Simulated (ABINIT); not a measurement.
Two runs on NaCoO2 (R-3m).

Symmetry: R-3m, No. 166, trigonal system. The conventional cell has a = 2.881 Å, b = 2.881 Å, c = 15.440 Å, α = 90.00°, β = 90.00°, γ = 120.00°. Nearest to Na lie 6 O at 2.30 Å. Co has 6 O at 1.93 Å nearest. Nearest to O lie 3 Co at 1.93 Å and 3 Na at 2.30 Å. Farther neighbours and most contacts between anions are not listed.

```xyz
4
Lattice="1.4407 0.8318 5.1467 -1.4407 0.8318 5.1467 0.0000 -1.6636 5.1467" Properties=species:S:1:pos:R:3 pbc="T T T"
Na    0.0000    0.0000    0.0000
Co    0.0000    0.0000    7.7200
O     0.0000    0.0000    3.5603
O     0.0000    0.0000   11.8796
```

The cell and positions are those that the Materials Project relaxed with its own functionals (PBE, PBE+U or r2SCAN), kept fixed.

The first (ABINIT, G0W0 on PBEsol, norm-conserving files, 4×4×4 mesh, 43 bands, screening to 106.1 eV, Godby-Needs plasmon pole) moved the gap on the mesh from 0.79 eV to 1.75 eV.

What gap does the second give (ABINIT, evGW0 on PBEsol, norm-conserving files, 4×4×4 mesh, 43 bands, screening to 106.1 eV, Godby-Needs plasmon pole, carried to self-consistency)?

1.96 eV, that is +0.21 eV from the first. Updating the levels in G widens the gap a little.

The 4×4×4 mesh is coarse for this cell, which bears on the long-range parts of exchange and screening.

The runs have no spin polarisation. For a closed low-spin shell that is the natural state; where a d or f shell is open it is a constraint, and the gap is then not the crystal's own.

Measured cost of this study's runs, whether or not they are used above (ABINIT, PBEsol, NaCoO2, 4 atoms, cutoff 42 Ha), all on 8 MPI ranks of Arm Neoverse V2, shared host:

| run | k-mesh | bands | screening cutoff | frequencies | runs | wall time |
| --- | --- | --- | --- | --- | --- | --- |
| SCF | 8×8×8 | – | – | – | 1 | 62 s |
| states at fixed density | 4×4×4 | 47 | – | – | 1 | 11 s |
| screening | 4×4×4 | 43 | 3.9 Ha | plasmon pole | 1 | 22 s |
| G0W0 self-energy | 4×4×4 | 43 | 3.9 Ha | plasmon pole | 1 | 5.6 s |
| evGW0 self-energy, one cycle | 4×4×4 | 43 | 3.9 Ha | plasmon pole | 3 | 78 s each |

Each time is that of one step. Some steps read the files of earlier runs, which need not all be listed here.

[Paths, hosts, dates, memory and timing lines, banners, echoed tables and standing remarks are left out of the program output.]

[Logs are printed without paths, hosts, clocks, repeated set-up lines and the standing remarks that a program may print on its own settings, such as how far it seeks lower states.]

[Runs of the session that timed out or met a known fault of the program may be left out.]

[Hosts, paths, dates, database ids (printed as entryN), source tags and the programs' standing remarks are cut or masked in the printed files.]

[G0W0 gaps are taken among the corrected bands and points alone; a level outside them can change the order at an edge.]

[Where the unnamed code stands beside ABINIT at settings called matched, ABINIT's density can come from a denser mesh and the files from another edition; pairs whose starting gaps differed by over 0.03 eV were left out, so agreement reads better than it is.]
